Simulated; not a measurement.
# AcCl3 (P6_3/m): the host for defect calculations, part 2 of 3

Aim: the runs on the perfect crystal AcCl3 (P6_3/m) that a defect calculation needs first.

Plane-wave PAW DFT, r2SCAN; relaxation of the host's cell and atoms (the session's first sound run).

So far: Set-up; Host cell relaxation; Primitive cell on a dense mesh; Self-consistent run.

## 5. Defect free supercell relaxed from its symmetric sites

This cell, the one that will hold the defects, is built from the relaxed host. Its coarser k-points can move the atoms a little, so it is relaxed from the symmetric sites, as the reference for the test of stability.

This step: plane-wave PAW DFT, r2SCAN; relaxation of the defect-free supercell from its symmetric sites.

Contents of pristine.symmetric/input.yaml:

```yaml
crystal:
  lattice:
    - [11.5605382432, 6.6744799245, 0.0]
    - [-11.5605382933, 6.6744798378, 0.0]
    - [0.0, 0.0, 9.1379544663]
  atoms:
    - { symbol: Ac, position: [0.0, 0.3333333333, 0.375] }
    - { symbol: Ac, position: [0.3333333333, 0.0, 0.375] }
    - { symbol: Ac, position: [0.6666666667, 0.6666666666, 0.375] }
    - { symbol: Ac, position: [0.0, 0.6666666667, 0.125] }
    - { symbol: Ac, position: [0.3333333333, 0.3333333334, 0.125] }
    - { symbol: Ac, position: [0.6666666667, 0.0, 0.125] }
    - { symbol: Cl, position: [0.1020108737, 0.5942001244, 0.375] }
    - { symbol: Cl, position: [0.4353442071, 0.260866791, 0.375] }
    - { symbol: Cl, position: [0.7686775404, 0.9275334577, 0.375] }
    - { symbol: Cl, position: [0.1744774161, 0.4353442071, 0.125] }
    - { symbol: Cl, position: [0.5078107495, 0.1020108737, 0.125] }
    - { symbol: Cl, position: [0.8411440828, 0.7686775404, 0.125] }
    - { symbol: Cl, position: [0.2313224596, 0.0724665423, 0.125] }
    - { symbol: Cl, position: [0.5646557929, 0.739133209, 0.125] }
    - { symbol: Cl, position: [0.8979891263, 0.4057998756, 0.125] }
    - { symbol: Cl, position: [0.1588559172, 0.2313224596, 0.375] }
    - { symbol: Cl, position: [0.4921892505, 0.8979891263, 0.375] }
    - { symbol: Cl, position: [0.8255225839, 0.5646557929, 0.375] }
    - { symbol: Cl, position: [0.0724665423, 0.8411440828, 0.375] }
    - { symbol: Cl, position: [0.4057998756, 0.5078107495, 0.375] }
    - { symbol: Cl, position: [0.739133209, 0.1744774161, 0.375] }
    - { symbol: Cl, position: [0.260866791, 0.8255225839, 0.125] }
    - { symbol: Cl, position: [0.5942001244, 0.4921892505, 0.125] }
    - { symbol: Cl, position: [0.9275334577, 0.1588559172, 0.125] }
    - { symbol: Ac, position: [0.0, 0.3333333333, 0.875] }
    - { symbol: Ac, position: [0.3333333333, 0.0, 0.875] }
    - { symbol: Ac, position: [0.6666666667, 0.6666666666, 0.875] }
    - { symbol: Ac, position: [0.0, 0.6666666667, 0.625] }
    - { symbol: Ac, position: [0.3333333333, 0.3333333334, 0.625] }
    - { symbol: Ac, position: [0.6666666667, 0.0, 0.625] }
    - { symbol: Cl, position: [0.1020108737, 0.5942001244, 0.875] }
    - { symbol: Cl, position: [0.4353442071, 0.260866791, 0.875] }
    - { symbol: Cl, position: [0.7686775404, 0.9275334577, 0.875] }
    - { symbol: Cl, position: [0.1744774161, 0.4353442071, 0.625] }
    - { symbol: Cl, position: [0.5078107495, 0.1020108737, 0.625] }
    - { symbol: Cl, position: [0.8411440828, 0.7686775404, 0.625] }
    - { symbol: Cl, position: [0.2313224596, 0.0724665423, 0.625] }
    - { symbol: Cl, position: [0.5646557929, 0.739133209, 0.625] }
    - { symbol: Cl, position: [0.8979891263, 0.4057998756, 0.625] }
    - { symbol: Cl, position: [0.1588559172, 0.2313224596, 0.875] }
    - { symbol: Cl, position: [0.4921892505, 0.8979891263, 0.875] }
    - { symbol: Cl, position: [0.8255225839, 0.5646557929, 0.875] }
    - { symbol: Cl, position: [0.0724665423, 0.8411440828, 0.875] }
    - { symbol: Cl, position: [0.4057998756, 0.5078107495, 0.875] }
    - { symbol: Cl, position: [0.739133209, 0.1744774161, 0.875] }
    - { symbol: Cl, position: [0.260866791, 0.8255225839, 0.625] }
    - { symbol: Cl, position: [0.5942001244, 0.4921892505, 0.625] }
    - { symbol: Cl, position: [0.9275334577, 0.1588559172, 0.625] }
basis:
  ecutwfc: 500
  xc_grid: 2
hamiltonian:
  xc: r2scan
kpoints:
  mp_grid: { grid: [1, 1, 1], shift: [0.25, 0.25, 0.25] }
scf:
  occupations: { method: fermi_dirac, width: 0.01 }
  max_iter: 80
output:
  forces: true
relax:
  f_tol: 0.01
  max_steps: 60
  escape_saddle: false
checkpoint:
  write: "../pristine.symmetric.run"
  compress: false
  write_wavefunctions: false
  write_every: 100000
```

The run is started by

```bash
> dft run input.yaml --threads 4 --pin off --max-ram 7536MiB --backend cpu --events-out ev --progress --plain --runs-dir out
```

Numbers of over 12 decimals in the logs are rounded to 6 here.

Log:

```text
[...]
Crystal: 48 atoms, lattice volume = 1410.180 Å³
Basis set: ecut = 500 eV, 35895 PW (Γ), exchange–correlation on 240×240×150 points (8 copies of the dense FFT grid, shifted against one another)
Bands: 303, of which v1, the nominal top of the filled ones, is band 252 counted from 1 (251 counted from 0)
Symmetry: 12 space group operations
k-points: 1
[...]
SCF iter   1: F=—  HF=-231693.469023 eV  |F-HF|=—  |Δ(HF+E_count)|=         —  Δρ=5.74e-2  dr2=1.20e2  dr2_τ=1.35e0  ethr=3.10e-3  ⟨swp⟩=18.0  Hψ=2277  notcnv=0
[...]
SCF iter   9: F=-231657.935803 eV  HF=-231657.935804 eV  |F-HF|=2.49e-7  |Δ(HF+E_count)|=   3.26e-6  Δρ=4.95e-6  dr2=4.64e-7  dr2_τ=1.11e-8  ethr=4.96e-10  ⟨swp⟩=4.0  Hψ=980  notcnv=0
SCF 1 converged in 9 iterations: F = -231657.935803 eV  dr2 = 4.64e-7
[...]
relax step   1: F+E_penalty+E_count = -231657.93580326 eV  Δ(F+E_penalty+E_count) = +0.000e0 eV  max|allowed force component| = 1.099e-3 eV/Å  Δτ_max = 0.0000 Å  (9 SCF iters, dr2 threshold 2.50e-6 eV, accepted)
[...]
SCF iter   2: F=-231657.935803 eV  HF=-231657.935803 eV  |F-HF|=1.30e-8  |Δ(HF+E_count)|=   6.41e-8  Δρ=1.98e-6  dr2=8.11e-8  dr2_τ=3.25e-9  ethr=1.98e-11  ⟨swp⟩=2.0  Hψ=1089  notcnv=0
SCF 2 converged in 2 iterations: F = -231657.935803 eV  dr2 = 8.11e-8
relax step   2: F+E_penalty+E_count = -231657.93580343 eV  Δ(F+E_penalty+E_count) = -1.720e-7 eV  max|allowed force component| = 1.104e-3 eV/Å  Δτ_max = 0.0000 Å  (2 SCF iters, accepted)
[...]
SCF iter   2: F=-231657.935803 eV  HF=-231657.935803 eV  |F-HF|=6.93e-9  |Δ(HF+E_count)|=   3.14e-9  Δρ=1.00e-6  dr2=2.10e-8  dr2_τ=5.94e-10  ethr=1.61e-11  ⟨swp⟩=3.0  Hψ=751  notcnv=0
SCF 3 converged in 2 iterations: F = -231657.935803 eV  dr2 = 2.10e-8
SCF converged after 2 iterations
Free energy (F): -231657.935803 eV
[...]
Internal energy: -231657.935803 eV  (E = F + TS)
E sigma→0 (E₀):  -231657.935803 eV
Fermi energy:    7.025995 eV
[...]
--- Forces (eV/Å), atoms counted from 1 ---
  atom   1  Ac    -0.00003101    -0.00110541     0.00015707
  atom   2  Ac    -0.00003101    -0.00110541     0.00015707
  atom   3  Ac    -0.00003101    -0.00110541     0.00015707
  atom   4  Ac     0.00003101     0.00110541    -0.00015707
  atom   5  Ac     0.00003101     0.00110541    -0.00015707
  atom   6  Ac     0.00003101     0.00110541    -0.00015707
  atom   7  Cl     0.00032769    -0.00080499     0.00030821
  atom   8  Cl     0.00032769    -0.00080499     0.00030821
  atom   9  Cl     0.00032769    -0.00080499     0.00030821
  atom  10  Cl     0.00108430     0.00005916    -0.00035165
  atom  11  Cl     0.00108430     0.00005916    -0.00035165
  atom  12  Cl     0.00108430     0.00005916    -0.00035165
  atom  13  Cl    -0.00032769     0.00080499    -0.00030821
  atom  14  Cl    -0.00032769     0.00080499    -0.00030821
  atom  15  Cl    -0.00032769     0.00080499    -0.00030821
  atom  16  Cl    -0.00108430    -0.00005916     0.00035165
  atom  17  Cl    -0.00108430    -0.00005916     0.00035165
  atom  18  Cl    -0.00108430    -0.00005916     0.00035165
  atom  19  Cl     0.00099462     0.00058663     0.00026562
  atom  20  Cl     0.00099462     0.00058663     0.00026562
  atom  21  Cl     0.00099462     0.00058663     0.00026562
  atom  22  Cl    -0.00099462    -0.00058663    -0.00026562
  atom  23  Cl    -0.00099462    -0.00058663    -0.00026562
  atom  24  Cl    -0.00099462    -0.00058663    -0.00026562
  atom  25  Ac    -0.00003101    -0.00110541     0.00015707
  atom  26  Ac    -0.00003101    -0.00110541     0.00015707
  atom  27  Ac    -0.00003101    -0.00110541     0.00015707
  atom  28  Ac     0.00003101     0.00110541    -0.00015707
  atom  29  Ac     0.00003101     0.00110541    -0.00015707
  atom  30  Ac     0.00003101     0.00110541    -0.00015707
  atom  31  Cl     0.00032769    -0.00080499     0.00030821
  atom  32  Cl     0.00032769    -0.00080499     0.00030821
  atom  33  Cl     0.00032769    -0.00080499     0.00030821
  atom  34  Cl     0.00108430     0.00005916    -0.00035165
  atom  35  Cl     0.00108430     0.00005916    -0.00035165
  atom  36  Cl     0.00108430     0.00005916    -0.00035165
  atom  37  Cl    -0.00032769     0.00080499    -0.00030821
  atom  38  Cl    -0.00032769     0.00080499    -0.00030821
  atom  39  Cl    -0.00032769     0.00080499    -0.00030821
  atom  40  Cl    -0.00108430    -0.00005916     0.00035165
  atom  41  Cl    -0.00108430    -0.00005916     0.00035165
  atom  42  Cl    -0.00108430    -0.00005916     0.00035165
  atom  43  Cl     0.00099462     0.00058663     0.00026562
  atom  44  Cl     0.00099462     0.00058663     0.00026562
  atom  45  Cl     0.00099462     0.00058663     0.00026562
  atom  46  Cl    -0.00099462    -0.00058663    -0.00026562
  atom  47  Cl    -0.00099462    -0.00058663    -0.00026562
  atom  48  Cl    -0.00099462    -0.00058663    -0.00026562
  max |Σ_I F_I| component: 8.67e-19 eV/Å
--- Relaxed structure (2 steps of the walk, 2 accepted, 0 SCFs on fresh bases) ---
  F+E_penalty+E_count = -231657.93580343 eV   max|allowed force component| = 1.104e-3 eV/Å
  atoms:
    - { symbol: Ac, position: [2.7755575615628914e-17, 0.333333, 0.375000] }
    - { symbol: Ac, position: [0.333333, 0.0, 0.375000] }
    - { symbol: Ac, position: [0.666667, 0.666667, 0.375000] }
    - { symbol: Ac, position: [5.551115123125783e-17, 0.666667, 0.125] }
    - { symbol: Ac, position: [0.333333, 0.333333, 0.125] }
    - { symbol: Ac, position: [0.666667, -5.551115123125783e-17, 0.125] }
    - { symbol: Cl, position: [0.102011, 0.594200, 0.375000] }
    - { symbol: Cl, position: [0.435344, 0.260866791, 0.375000] }
    - { symbol: Cl, position: [0.768678, 0.927533, 0.375000] }
    - { symbol: Cl, position: [0.174477, 0.4353442071, 0.125] }
    - { symbol: Cl, position: [0.507811, 0.102011, 0.125] }
    - { symbol: Cl, position: [0.841144, 0.768678, 0.125] }
    - { symbol: Cl, position: [0.231322, 0.072467, 0.125] }
    - { symbol: Cl, position: [0.5646557929, 0.739133209, 0.125] }
    - { symbol: Cl, position: [0.897989, 0.405800, 0.125] }
    - { symbol: Cl, position: [0.158856, 0.231322, 0.375000] }
    - { symbol: Cl, position: [0.492189, 0.897989, 0.375000] }
    - { symbol: Cl, position: [0.8255225839, 0.5646557929, 0.375000] }
    - { symbol: Cl, position: [0.072467, 0.841144, 0.375000] }
    - { symbol: Cl, position: [0.405800, 0.507811, 0.375000] }
    - { symbol: Cl, position: [0.739133209, 0.174477, 0.375000] }
    - { symbol: Cl, position: [0.260866791, 0.8255225839, 0.125] }
    - { symbol: Cl, position: [0.594200, 0.492189, 0.125] }
    - { symbol: Cl, position: [0.927533, 0.158856, 0.125] }
    - { symbol: Ac, position: [2.7755575615628914e-17, 0.333333, 0.875000] }
    - { symbol: Ac, position: [0.333333, 0.0, 0.875000] }
    - { symbol: Ac, position: [0.666667, 0.666667, 0.875000] }
    - { symbol: Ac, position: [5.551115123125783e-17, 0.666667, 0.625] }
    - { symbol: Ac, position: [0.333333, 0.333333, 0.625] }
    - { symbol: Ac, position: [0.666667, -5.551115123125783e-17, 0.625] }
    - { symbol: Cl, position: [0.102011, 0.594200, 0.875000] }
    - { symbol: Cl, position: [0.435344, 0.260866791, 0.875000] }
    - { symbol: Cl, position: [0.768678, 0.927533, 0.875000] }
    - { symbol: Cl, position: [0.174477, 0.4353442071, 0.625] }
    - { symbol: Cl, position: [0.507811, 0.102011, 0.625] }
    - { symbol: Cl, position: [0.841144, 0.768678, 0.625] }
    - { symbol: Cl, position: [0.231322, 0.072467, 0.625] }
    - { symbol: Cl, position: [0.5646557929, 0.739133209, 0.625] }
    - { symbol: Cl, position: [0.897989, 0.405800, 0.625] }
    - { symbol: Cl, position: [0.158856, 0.231322, 0.875000] }
    - { symbol: Cl, position: [0.492189, 0.897989, 0.875000] }
    - { symbol: Cl, position: [0.8255225839, 0.5646557929, 0.875000] }
    - { symbol: Cl, position: [0.072467, 0.841144, 0.875000] }
    - { symbol: Cl, position: [0.405800, 0.507811, 0.875000] }
    - { symbol: Cl, position: [0.739133209, 0.174477, 0.875000] }
    - { symbol: Cl, position: [0.260866791, 0.8255225839, 0.625] }
    - { symbol: Cl, position: [0.594200, 0.492189, 0.625] }
    - { symbol: Cl, position: [0.927533, 0.158856, 0.625] }
```

The job ended after 63 s (4 threads of Arm Neoverse V1, shared host; peak memory 4.8 GiB).

Hardly anything moved in the relaxation; the energy changed by under 0.2 meV an atom.

(Continued in part 3 of 3.)

[Logs are printed without paths, hosts, clocks, repeated set-up lines and the standing remarks that a program may print on its own settings, such as how far it seeks lower states.]

[Hosts, paths, dates, database ids (printed as entryN), source tags and the programs' standing remarks are cut or masked in the printed files.]

[Runs of the host that timed out are not shown.]

[For some hosts the program warned that the k-mesh of the response run may be too coarse for force constants and the static dielectric constant; such warnings are not always shown.]
